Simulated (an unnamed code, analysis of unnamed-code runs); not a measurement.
## KAuF4 (I4/mcm): the host for defect calculations

Aim: the runs on the perfect crystal KAuF4 (I4/mcm) that a defect calculation needs first.

Calculated with the unnamed code; plane-wave PAW DFT, PBEsol; single point of the host's primitive cell on a dense mesh, in the first sound run; inputs show where later runs differ.

### Step 1. The structure

It takes space group I4/mcm (No. 140, tetragonal). Conventional cell: a = 6.051 Å, b = 6.051 Å, c = 11.333 Å, α = 90.00°, β = 90.00°, γ = 90.00°. Nearest to K lie 8 F at 2.71 Å. Nearest to Au lie 4 F at 1.93 Å. Nearest to F lie 1 Au at 1.93 Å and 2 K at 2.71 Å. Farther neighbours and most contacts between anions are not listed.

### Step 2. Primitive cell on a dense mesh

A dense mesh gives the host's converged energy, against which the supercell's sampling is tested.

File dense/input.yaml:

```yaml
crystal:
  lattice:
    - [-3.0252500916, 3.0252500916, 5.6667284181]
    - [3.0252500916, -3.0252500916, 5.6667284181]
    - [3.0252500916, 3.0252500916, -5.6667284181]
  atoms:
    - { symbol: K, position: [0.75, 0.75, 0.0] }
    - { symbol: K, position: [0.25, 0.25, 0.0] }
    - { symbol: Au, position: [0.0, 0.5, 0.5] }
    - { symbol: Au, position: [0.5, 0.0, 0.5] }
    - { symbol: F, position: [0.9586833815, 0.4586833815, 0.1784695135] }
    - { symbol: F, position: [0.719786132, 0.219786132, 0.1784695135] }
    - { symbol: F, position: [0.0413166185, 0.5413166185, 0.8215304865] }
    - { symbol: F, position: [0.5413166185, 0.719786132, 0.5] }
    - { symbol: F, position: [0.280213868, 0.780213868, 0.8215304865] }
    - { symbol: F, position: [0.780213868, 0.9586833815, 0.5] }
    - { symbol: F, position: [0.4586833815, 0.280213868, 0.5] }
    - { symbol: F, position: [0.219786132, 0.0413166185, 0.5] }
basis:
  ecutwfc: 420
  xc_grid: 2
hamiltonian:
  xc: pbesol
kpoints:
  mp_grid: { grid: [7, 7, 7] }
scf:
  occupations: { method: fermi_dirac, width: 0.01 }
  max_iter: 80
```

Launch:

```
> dft run input.yaml --threads 4 --pin off --max-ram 15073MiB --backend cpu --events-out ev --progress --plain --runs-dir out
```

Numbers of over 12 decimals in the logs are rounded to 6 here.

Log:

```text
Engine: dft, aarch64-unknown-linux-gnu
Pseudopotentials: kind: paw
Pseudopotential: K, paw, valence charge 9, recommended cutoff 420 eV (normal), K.paw
Pseudopotential: Au, paw, valence charge 19, recommended cutoff 420 eV (normal), Au.paw
Pseudopotential: F, paw, valence charge 7, recommended cutoff 420 eV (normal), F.paw
Functional definition: PBEsol
  exchange = pbesol_x
  correlation = pbesol_c
Crystal: 12 atoms, lattice volume = 207.451 Å³
Basis set: ecut = 420 eV, 4051 PW (Γ), exchange–correlation on 96×96×96 points (8 copies of the dense FFT grid, shifted against one another)
Bands: 68, of which v1, the nominal top of the filled ones, is band 56 counted from 1 (55 counted from 0)
Symmetry: 16 space group operations
Space group: I4/mcm (ITA 140), of the structure as read, at distance tolerance 5.9e-5 Å
k-points: 40 of 343
Non-local potential: K, projectors of the file, l = 0: 3, l = 1: 2, l = 2: 2
Non-local potential: Au, projectors of the file, l = 0: 3, l = 1: 2, l = 2: 2, l = 3: 1
Non-local potential: F, projectors of the file, l = 0: 2, l = 1: 2, l = 2: 1
PAW form: soft (Blöchl's): semilocal exchange-correlation on the pseudo side does not see the compensation charge
PAW frozen core: K, regenerated for the run's functional, and the local potential with it (the file was generated under x = pbe(κ = 0.804, μ = 0.219515), c = pbe(β = 0.066725))
PAW frozen core: Au, regenerated for the run's functional, and the local potential with it (the file was generated under x = pbe(κ = 0.804, μ = 0.219515), c = pbe(β = 0.066725))
PAW frozen core: F, regenerated for the run's functional, and the local potential with it (the file was generated under x = pbe(κ = 0.804, μ = 0.219515), c = pbe(β = 0.066725))
PAW one-centre angular grid: K, 110 points (default); XC on 64 Gauss nodes
PAW one-centre angular grid: Au, 590 points (default); XC on 64 Gauss nodes
PAW one-centre angular grid: F, 110 points (default); XC on 64 Gauss nodes
Initial density: superposition of atomic densities (neutral atoms: chi_scale 0, normalization atom), corrected by the library's trained network
Initial wavefunctions: pseudopotential atomic-orbital guess
Functional: x = pbesol(κ = 0.804, μ = 0.123457), c = pbesol(β = 0.046)
SCF iter   1: F=—  HF=-35448.868384 eV  |F-HF|=—  |Δ(HF+E_count)|=         —  Δρ=1.12e-2  dr2=1.50e-1  ethr=1.77e-3  ⟨swp⟩=6.5  Hψ=10846  notcnv=0  defer=40
preconditioner: auto → Resta (q_TF=auto, 2.462 Å⁻¹)  ε∞=3.6  [insulator: Δε(μ)=2.472 eV  Ē_g=15.698 eV  σ=0.010 eV  W_gap=1.00  n_scr=60 (ndim 8)  ℏωp=25.3 eV  f_vac=0.211  D(μ)=0.00/eV (n_scr^D=0)  ε∞_Penn≈3.6]
SCF iter   2: F=—  HF=-35448.831861 eV  |F-HF|=—  |Δ(HF+E_count)|=   3.65e-2  Δρ=2.41e-3  dr2=8.33e-3  ethr=1.34e-4  ⟨swp⟩=2.2  Hψ=5169  notcnv=0  defer=281
SCF iter   3: F=—  HF=-35448.831060 eV  |F-HF|=—  |Δ(HF+E_count)|=   8.01e-4  Δρ=9.11e-4  dr2=8.99e-4  ethr=7.44e-6  ⟨swp⟩=2.2  Hψ=3896  notcnv=0  defer=161
automatic band count: iteration 3 solves 65 bands in place of 68: the levels show a gap, and the empty bands left out lie too high to hold charge; the band table lists the bands solved (type scf.n_extra_bands for more)
SCF iter   4: F=—  HF=-35448.831390 eV  |F-HF|=—  |Δ(HF+E_count)|=   3.30e-4  Δρ=3.29e-4  dr2=1.28e-4  ethr=8.03e-7  ⟨swp⟩=2.8  Hψ=4347  notcnv=0  defer=161
SCF iter   5: F=—  HF=-35448.831509 eV  |F-HF|=—  |Δ(HF+E_count)|=   1.19e-4  Δρ=4.49e-5  dr2=4.78e-6  ethr=1.14e-7  ⟨swp⟩=2.0  Hψ=4202  notcnv=0  defer=161
SCF iter   6: F=—  HF=-35448.831514 eV  |F-HF|=—  |Δ(HF+E_count)|=   4.90e-6  Δρ=8.06e-6  dr2=2.10e-7  ethr=4.27e-9  ⟨swp⟩=2.0  Hψ=3726  notcnv=0  defer=161
SCF iter   7: F=-35448.831514 eV  HF=-35448.831514 eV  |F-HF|=1.88e-8  |Δ(HF+E_count)|=   3.96e-7  Δρ=1.95e-6  dr2=8.22e-9  ethr=1.85e-10  ⟨swp⟩=2.2  Hψ=5007  notcnv=0
SCF 1 converged in 7 iterations: F = -35448.831514 eV  dr2 = 8.22e-9
  greatest PAW one-centre occupation: 1.001 electrons in one spin orbital (limit 2), on the Au atom at site 3 (counted from 0), in its partial waves of l = 0
SCF converged after 7 iterations
Free energy (F): -35448.831514 eV
Harris-Foulkes:  -35448.831514 eV  (|F-HF|=1.88e-8)
Internal energy: -35448.831514 eV  (E = F + TS)
E sigma→0 (E₀):  -35448.831514 eV
Fermi energy:    3.839693 eV
--- Per-component energies (eV) ---
  E_band       = -1540.882203
  E_kinetic    = 3348.938694
  E_local      = -12976.192265  (includes V_loc(G=0)·N_el)
  E_nonlocal   = 772.469860
  E_hartree    = 5147.520032
  E_xc         = -1342.089534
  E_vxc        = -1678.112656  (∫ρ·V_xc dr)
  E_paw        = -22198.162640  (= ΣΔE_a)
  E_vpaw       = -1303.045429  (= ΣTr[D̂ρ^β])
  E_aug_tail   = 0.018140  (compensation charges beyond the density's cutoff)
  E_ewald      = -8202.508071
  E_core_change = 1.174270  (= ΣΔE_core)
  E_smearing   = -0.000000  (= −TS)
  E_closure    = -0.000000  (closes the sum)
  Σ components = -35448.831514   (vs F -35448.831514, Δ=0.00e0)
```

It took 6 s on 4 threads of Arm Neoverse V1, shared host; peak memory 0.85 GiB.

### Step 3. Self-consistent run

This step: plane-wave PAW DFT, PBEsol; single point of the defect-free supercell, a test of its k-points (unnamed code).

System of this step: KAuF4 (I4/mcm). The cell holds 96 atoms: 16 K, 16 Au and 64 F. Cell: a = 14.201 Å, b = 14.201 Å, c = 14.201 Å, α = 129.6°, β = 129.6°, γ = 74.1°.

File pristine.sampling/input.yaml:

```yaml
crystal:
  lattice:
    - [-6.0505001831, 6.0505001831, 11.3334568362]
    - [6.0505001831, -6.0505001831, 11.3334568362]
    - [6.0505001831, 6.0505001831, -11.3334568362]
  atoms:
    - { symbol: K, position: [0.375, 0.375, 0.0] }
    - { symbol: K, position: [0.125, 0.125, 0.0] }
    - { symbol: Au, position: [0.0, 0.25, 0.25] }
    - { symbol: Au, position: [0.25, 0.0, 0.25] }
    - { symbol: F, position: [0.4793416908, 0.2293416908, 0.0892347568] }
    - { symbol: F, position: [0.359893066, 0.109893066, 0.0892347568] }
    - { symbol: F, position: [0.0206583092, 0.2706583092, 0.4107652432] }
    - { symbol: F, position: [0.2706583092, 0.359893066, 0.25] }
    - { symbol: F, position: [0.140106934, 0.390106934, 0.4107652432] }
    - { symbol: F, position: [0.390106934, 0.4793416908, 0.25] }
    - { symbol: F, position: [0.2293416908, 0.140106934, 0.25] }
    - { symbol: F, position: [0.109893066, 0.0206583092, 0.25] }
    - { symbol: K, position: [0.375, 0.375, 0.5] }
    - { symbol: K, position: [0.125, 0.125, 0.5] }
    - { symbol: Au, position: [0.0, 0.25, 0.75] }
    - { symbol: Au, position: [0.25, 0.0, 0.75] }
    - { symbol: F, position: [0.4793416908, 0.2293416908, 0.5892347568] }
    - { symbol: F, position: [0.359893066, 0.109893066, 0.5892347568] }
    - { symbol: F, position: [0.0206583092, 0.2706583092, 0.9107652432] }
    - { symbol: F, position: [0.2706583092, 0.359893066, 0.75] }
    - { symbol: F, position: [0.140106934, 0.390106934, 0.9107652432] }
    - { symbol: F, position: [0.390106934, 0.4793416908, 0.75] }
    - { symbol: F, position: [0.2293416908, 0.140106934, 0.75] }
    - { symbol: F, position: [0.109893066, 0.0206583092, 0.75] }
    - { symbol: K, position: [0.375, 0.875, 0.0] }
    - { symbol: K, position: [0.125, 0.625, 0.0] }
    - { symbol: Au, position: [0.0, 0.75, 0.25] }
    - { symbol: Au, position: [0.25, 0.5, 0.25] }
    - { symbol: F, position: [0.4793416908, 0.7293416908, 0.0892347568] }
    - { symbol: F, position: [0.359893066, 0.609893066, 0.0892347568] }
[... 60 atom lines left out ...]
    - { symbol: F, position: [0.5206583092, 0.7706583092, 0.9107652432] }
    - { symbol: F, position: [0.7706583092, 0.859893066, 0.75] }
    - { symbol: F, position: [0.640106934, 0.890106934, 0.9107652432] }
    - { symbol: F, position: [0.890106934, 0.9793416908, 0.75] }
    - { symbol: F, position: [0.7293416908, 0.640106934, 0.75] }
    - { symbol: F, position: [0.609893066, 0.5206583092, 0.75] }
basis:
  ecutwfc: 420
  xc_grid: 2
hamiltonian:
  xc: pbesol
kpoints:
  mp_grid: { grid: [1, 1, 1] }
scf:
  occupations: { method: fermi_dirac, width: 0.01 }
  max_iter: 80
```

Log:

```text
[...]
Crystal: 96 atoms, lattice volume = 1659.606 Å³
Basis set: ecut = 420 eV, 32397 PW (Γ), exchange–correlation on 192×192×192 points (8 copies of the dense FFT grid, shifted against one another)
Bands: 544, of which v1, the nominal top of the filled ones, is band 448 counted from 1 (447 counted from 0)
Symmetry: 128 space group operations
[...]
k-points: 1
[...]
SCF iter   1: F=—  HF=-283590.941615 eV  |F-HF|=—  |Δ(HF+E_count)|=         —  Δρ=1.12e-2  dr2=1.21e0  ethr=1.77e-3  ⟨swp⟩=7.0  Hψ=2105  notcnv=0  defer=17
[...]
SCF iter   7: F=-283590.628917 eV  HF=-283590.628917 eV  |F-HF|=2.43e-7  |Δ(HF+E_count)|=   2.71e-6  Δρ=2.66e-6  dr2=1.27e-7  ethr=1.12e-10  ⟨swp⟩=2.0  Hψ=956  notcnv=0
SCF 1 converged in 7 iterations: F = -283590.628917 eV  dr2 = 1.27e-7
[...]
SCF converged after 7 iterations
Free energy (F): -283590.628917 eV
[...]
Internal energy: -283590.628917 eV  (E = F + TS)
E sigma→0 (E₀):  -283590.628917 eV
Fermi energy:    3.840016 eV
[...]
```

The job ended after 21 s (4 threads; peak memory 2.5 GiB).

Numbers from this step:

```
energy over dense mesh : 2.42e-4 eV/atom
```

[end of part 1 of 3]

[Logs are printed without paths, hosts, clocks, repeated set-up lines and the standing remarks that a program may print on its own settings, such as how far it seeks lower states.]

[Hosts, paths, dates, database ids (printed as entryN), source tags and the programs' standing remarks are cut or masked in the printed files.]

[Runs of the host that timed out are not shown.]

[For some hosts the program warned that the k-mesh of the response run may be too coarse for force constants and the static dielectric constant; such warnings are not always shown.]
